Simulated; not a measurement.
# Magnetic state of CuH4Cl2O2 (Eriochalcite) from several starts, part 2 of 2

Wanted: the moments of CuH4Cl2O2 (Eriochalcite) and the energy of each order that was tried.

Plane-wave spin-polarised DFT; first run at PBEsol with U = 6 eV on Cu d; each input names its own settings.

So far, largest site moment (μB): step 2 (run 1 (ferro ++)) 0.636; step 4 (start 3: antiferro +−) 0.636; step 5 (run 4 (antiferro q=(0,0,1/2) +−+−)) 0.635; step 6 (run 5 (antiferro q=(0,1/2,0) +−−+)) 0.635; step 7 (start 6: antiferro q=(0,1/2,0) +−+−) 0.635.

## 8. Order 7, typed as antiferro q=(0,0,1/2) +−+−

An open shell under U can end in several orbital states, so this order is run again from the occupation matrices of the lowest run so far.

input.yaml reads:

```yaml
crystal:
  lattice:
    - [8.056, 0.0, 0.0]
    - [0.0, 3.728, 0.0]
    - [0.0, 0.0, 14.79]
  atoms:
    - { symbol: Cu, position: [0.0, 0.0, 0.0], spin: 1.0 }
    - { symbol: Cu, position: [0.0, 0.0, 0.5], spin: -1.0 }
    - { symbol: Cu, position: [0.5, 0.0, 0.25], spin: 1.0 }
    - { symbol: Cu, position: [0.5, 0.0, 0.75], spin: -1.0 }
    - { symbol: H, position: [0.3065, 0.1295, 0.0411] }
    - { symbol: H, position: [0.3065, 0.1295, 0.5411] }
    - { symbol: H, position: [0.1935, 0.1295, 0.2089] }
    - { symbol: H, position: [0.1935, 0.1295, 0.7089] }
[... 24 atom lines left out ...]
    - { symbol: O, position: [0.761, 0.0, 0.0] }
    - { symbol: O, position: [0.761, 0.0, 0.5] }
    - { symbol: O, position: [0.739, 0.0, 0.25] }
    - { symbol: O, position: [0.739, 0.0, 0.75] }
magnetization:
  spin_polarized: true
kpoints:
  mp_grid: { grid: [4, 8, 2] }
hamiltonian:
  xc: pbesol
  hubbard:
    occupation_matrices:
      a0_more:
        matrix:
          - [0.9964, 0.0, 0.0, 0.0028, 0.0]
          - [0.0, 0.9972, 0.0, 0.0, 0.0003]
          - [0.0, 0.0, 0.9941, 0.0016, 0.0]
          - [0.0028, 0.0, 0.0016, 0.9923, 0.0]
          - [0.0, 0.0003, 0.0, 0.0, 0.9973]
      a0_less:
        matrix:
          - [0.8251, 0.0, 0.1309, 0.2342, 0.0]
          - [0.0, 0.9974, 0.0, 0.0, 0.0005]
          - [0.1309, 0.0, 0.8934, -0.1749, 0.0]
          - [0.2342, 0.0, -0.1749, 0.6795, 0.0]
          - [0.0, 0.0005, 0.0, 0.0, 0.9975]
      a1_more:
        matrix:
          - [0.9964, 0.0, 0.0, 0.0028, 0.0]
          - [0.0, 0.9972, 0.0, 0.0, -0.0003]
          - [0.0, 0.0, 0.9941, -0.0016, 0.0]
          - [0.0028, 0.0, -0.0016, 0.9923, 0.0]
          - [0.0, -0.0003, 0.0, 0.0, 0.9973]
      a1_less:
        matrix:
          - [0.8251, 0.0, -0.1309, 0.2342, 0.0]
          - [0.0, 0.9974, 0.0, 0.0, -0.0005]
          - [-0.1309, 0.0, 0.8934, 0.1749, 0.0]
          - [0.2342, 0.0, 0.1749, 0.6795, 0.0]
          - [0.0, -0.0005, 0.0, 0.0, 0.9975]
    sites:
      - { site: 0, l: d, u_eff: 6.0, starting_ns: [{ spin: up, occupation_matrix: a0_more }, { spin: down, occupation_matrix: a0_less }] }
      - { site: 1, l: d, u_eff: 6.0, starting_ns: [{ spin: up, occupation_matrix: a0_less }, { spin: down, occupation_matrix: a0_more }] }
      - { site: 2, l: d, u_eff: 6.0, starting_ns: [{ spin: up, occupation_matrix: a1_more }, { spin: down, occupation_matrix: a1_less }] }
      - { site: 3, l: d, u_eff: 6.0, starting_ns: [{ spin: up, occupation_matrix: a1_less }, { spin: down, occupation_matrix: a1_more }] }
    projectors: ortho-atomic
scf:
  occupations: { method: fermi_dirac, width: 0.05 }
  lower_state_search: "off"
checkpoint:
  write: ground.run
  compress: false
  write_wavefunctions: false
  write_every: 100000
```

Started as:

```sh
> dft run input.yaml --threads 32 --pin off --max-ram 92160MiB --backend cuda --events-out ev --progress --plain --runs-dir out --max-vram 78GiB
```

Elapsed: 3.8 s, on 1 × NVIDIA GB200 with 32 threads of Arm Neoverse V2, shared host; peak memory 1.6 GiB; 35 s of CPU time.

The run ends antiferromagnetic, with moments up to 0.635 μB, 0.109 meV an atom below the first run in free energy.

It ends on the same state as the earlier run of this order.

## 9. Run 8 (ferro ++)

The same order again, its shells started from the orbital state of the lowest run.

input.yaml reads:

```yaml
crystal:
  lattice:
    - [8.056, 0.0, 0.0]
    - [0.0, 3.728, 0.0]
    - [0.0, 0.0, 7.395]
  atoms:
    - { symbol: Cu, position: [0.0, 0.0, 0.0], spin: 1.0 }
    - { symbol: Cu, position: [0.5, 0.0, 0.5], spin: 1.0 }
    - { symbol: H, position: [0.3065, 0.1295, 0.0822] }
    - { symbol: H, position: [0.1935, 0.1295, 0.4178] }
    - { symbol: H, position: [0.1935, 0.8705, 0.5822] }
    - { symbol: H, position: [0.3065, 0.8705, 0.9178] }
    - { symbol: H, position: [0.6935, 0.8705, 0.9178] }
    - { symbol: H, position: [0.8065, 0.8705, 0.5822] }
    - { symbol: H, position: [0.8065, 0.1295, 0.4178] }
    - { symbol: H, position: [0.6935, 0.1295, 0.0822] }
    - { symbol: Cl, position: [0.0, 0.3804, 0.2402] }
    - { symbol: Cl, position: [0.5, 0.3804, 0.2598] }
    - { symbol: Cl, position: [0.5, 0.6196, 0.7402] }
    - { symbol: Cl, position: [0.0, 0.6196, 0.7598] }
    - { symbol: O, position: [0.239, 0.0, 0.0] }
    - { symbol: O, position: [0.261, 0.0, 0.5] }
    - { symbol: O, position: [0.761, 0.0, 0.0] }
    - { symbol: O, position: [0.739, 0.0, 0.5] }
magnetization:
  spin_polarized: true
kpoints:
  mp_grid: { grid: [4, 8, 4] }
hamiltonian:
  xc: pbesol
  hubbard:
    occupation_matrices:
      a0_more:
        matrix:
          - [0.9964, 0.0, 0.0, 0.0028, 0.0]
          - [0.0, 0.9972, 0.0, 0.0, 0.0003]
          - [0.0, 0.0, 0.9941, 0.0016, 0.0]
          - [0.0028, 0.0, 0.0016, 0.9923, 0.0]
          - [0.0, 0.0003, 0.0, 0.0, 0.9973]
      a0_less:
        matrix:
          - [0.8251, 0.0, 0.1309, 0.2342, 0.0]
          - [0.0, 0.9974, 0.0, 0.0, 0.0005]
          - [0.1309, 0.0, 0.8934, -0.1749, 0.0]
          - [0.2342, 0.0, -0.1749, 0.6795, 0.0]
          - [0.0, 0.0005, 0.0, 0.0, 0.9975]
      a1_more:
        matrix:
          - [0.9964, 0.0, 0.0, 0.0028, 0.0]
          - [0.0, 0.9972, 0.0, 0.0, -0.0003]
          - [0.0, 0.0, 0.9941, -0.0016, 0.0]
          - [0.0028, 0.0, -0.0016, 0.9923, 0.0]
          - [0.0, -0.0003, 0.0, 0.0, 0.9973]
      a1_less:
        matrix:
          - [0.8251, 0.0, -0.1309, 0.2342, 0.0]
          - [0.0, 0.9974, 0.0, 0.0, -0.0005]
          - [-0.1309, 0.0, 0.8934, 0.1749, 0.0]
          - [0.2342, 0.0, 0.1749, 0.6795, 0.0]
          - [0.0, -0.0005, 0.0, 0.0, 0.9975]
    sites:
      - { site: 0, l: d, u_eff: 6.0, starting_ns: [{ spin: up, occupation_matrix: a0_more }, { spin: down, occupation_matrix: a0_less }] }
      - { site: 1, l: d, u_eff: 6.0, starting_ns: [{ spin: up, occupation_matrix: a1_more }, { spin: down, occupation_matrix: a1_less }] }
    projectors: ortho-atomic
scf:
  occupations: { method: fermi_dirac, width: 0.05 }
  lower_state_search: "off"
checkpoint:
  write: ground.run
  compress: false
  write_wavefunctions: false
  write_every: 100000
```

Wall time 3.4 s (1 × NVIDIA GB200 with 32 threads); peak memory 1.1 GiB.

The run ends ferromagnetic, with moments up to 0.636 μB.

It ends on the same state as the earlier run of this order.

## 10. Run 9 (antiferro +−)

An open shell under U can end in several orbital states, so this order is run again from the occupation matrices of the lowest run so far.

Edit input.yaml of step 9 so:

```diff
@@ -7,3 +7,3 @@
     - { symbol: Cu, position: [0.0, 0.0, 0.0], spin: 1.0 }
-    - { symbol: Cu, position: [0.5, 0.0, 0.5], spin: 1.0 }
+    - { symbol: Cu, position: [0.5, 0.0, 0.5], spin: -1.0 }
     - { symbol: H, position: [0.3065, 0.1295, 0.0822] }
@@ -62,3 +62,3 @@
       - { site: 0, l: d, u_eff: 6.0, starting_ns: [{ spin: up, occupation_matrix: a0_more }, { spin: down, occupation_matrix: a0_less }] }
-      - { site: 1, l: d, u_eff: 6.0, starting_ns: [{ spin: up, occupation_matrix: a1_more }, { spin: down, occupation_matrix: a1_less }] }
+      - { site: 1, l: d, u_eff: 6.0, starting_ns: [{ spin: up, occupation_matrix: a1_less }, { spin: down, occupation_matrix: a1_more }] }
     projectors: ortho-atomic
```

Run time: 2.2 s. Hardware: 1 × NVIDIA GB200 with 32 threads; peak memory 1.2 GiB.

The run ends antiferromagnetic, with moments up to 0.636 μB, 0.0728 meV an atom above the first run in free energy.

It ends on the same state as the earlier run of this order.

## 11. The states side by side

Lowest of the starts tried; no proof of the ground state. Ranking, by row:

| typed order | final state | order kept | energy over the lowest (meV an atom) | energy (meV a magnetic atom) | largest moment (μB) | net moment (μB a cell) | atoms |
| --- | --- | --- | --- | --- | --- | --- | --- |
| antiferro q=(0,1/2,0) +--+ | antiferromagnetic | yes | 0 | 0 | 0.635 | 0 | 36 |
| antiferro q=(0,1/2,0) +-+- | antiferromagnetic | yes | 0.011 | 0.096 | 0.635 | 0 | 36 |
| antiferro q=(0,0,1/2) +-+- | antiferromagnetic | yes | 0.037 | 0.336 | 0.635 | 0 | 36 |
| ferro ++ | ferromagnetic | yes | 0.146 | 1.314 | 0.636 | 2 | 18 |
| antiferro +- | antiferromagnetic | yes | 0.219 | 1.969 | 0.636 | 0 | 18 |

## 12. Against a Heisenberg model

Couplings from a run on the lowest state (constrained moments), the nearest shells, then any above a tenth of the largest J:

| pair | distance (Å) | mean J (meV) | range within the shell (meV) |
| --- | --- | --- | --- |
| Cu–Cu | 3.73 | -0.0773 | 0 |
| Cu–Cu | 5.47 | 0.0309 | 0 |
| Cu–Cu | 6.62 | 0.0244 | 0 |
| Cu–Cu | 7.39 | 0.00343 | 0 |
| Cu–Cu | 7.46 | 0.0119 | 0 |
| Cu–Cu | 8.06 | 0.00234 | 0 |
| Cu–Cu | 8.28 | -0.161 | 0.32 |
| Cu–Cu | 8.88 | -5.0e-4 | 0 |

With E = −Σ J e·e over ordered pairs, summed pair by pair out to 11.18 Å, the orders cost (meV a magnetic atom):

| typed order | self-consistent | from the couplings |
| --- | --- | --- |
| antiferro q=(0,1/2,0) +--+ | 0.0 | 0.0 |
| antiferro q=(0,1/2,0) +-+- | 0.1 | 0.1 |
| antiferro q=(0,0,1/2) +-+- | 0.3 | 0.4 |
| ferro ++ | 1.3 | 1.3 |
| antiferro +- | 2.0 | 2.0 |

## 13. Outcome

```json
{
 "lowest state found": "antiferromagnetic (typed antiferro q=(0,1/2,0) +−−+)",
 "largest site moment in that state": "0.635 μB",
 "net moment a cell in that state": "0 μB",
 "next state": "antiferromagnetic, 0.0960 meV a magnetic atom higher"
}
```

**Reading.** Of the runs that finished, the antiferromagnetic state from the start «antiferro q=(0,1/2,0) +−−+» lies lowest, with moments up to 0.635 μB, 0.096 meV a magnetic atom below the next, another antiferromagnetic state. The two lowest states lie so close that the mesh, the functional or spin–orbit coupling could swap them. The moments on Cu change by no more than 1 % between the orders, so they keep their size. The couplings rank the orders as the self-consistent runs do; the largest miss is 0.0628 meV, on an order at 0.336 meV.

What this leaves open: Only 5 distinct collinear end states were compared; further patterns, canted and longer-period orders are not in the ranking. The cell is a database entry; whether it is the phase that this substance takes at low temperature was not checked, so the results belong to this structure alone. The program's own search for lower states was off in the run that this rests on.

[Logs and program files are shortened in this print: banners, set-up blocks, solver, clock and traceback lines can be left out without a mark of their own.]

[Logs are printed without paths, hosts, clocks, repeated set-up lines and the standing remarks that a program may print on its own settings, such as how far it seeks lower states.]

[Hosts, paths, dates, database ids (printed as entryN), source tags and the programs' standing remarks are cut or masked in the printed files.]

[Where a cell is said to come from a database of computed structures, the database is the Materials Project.]
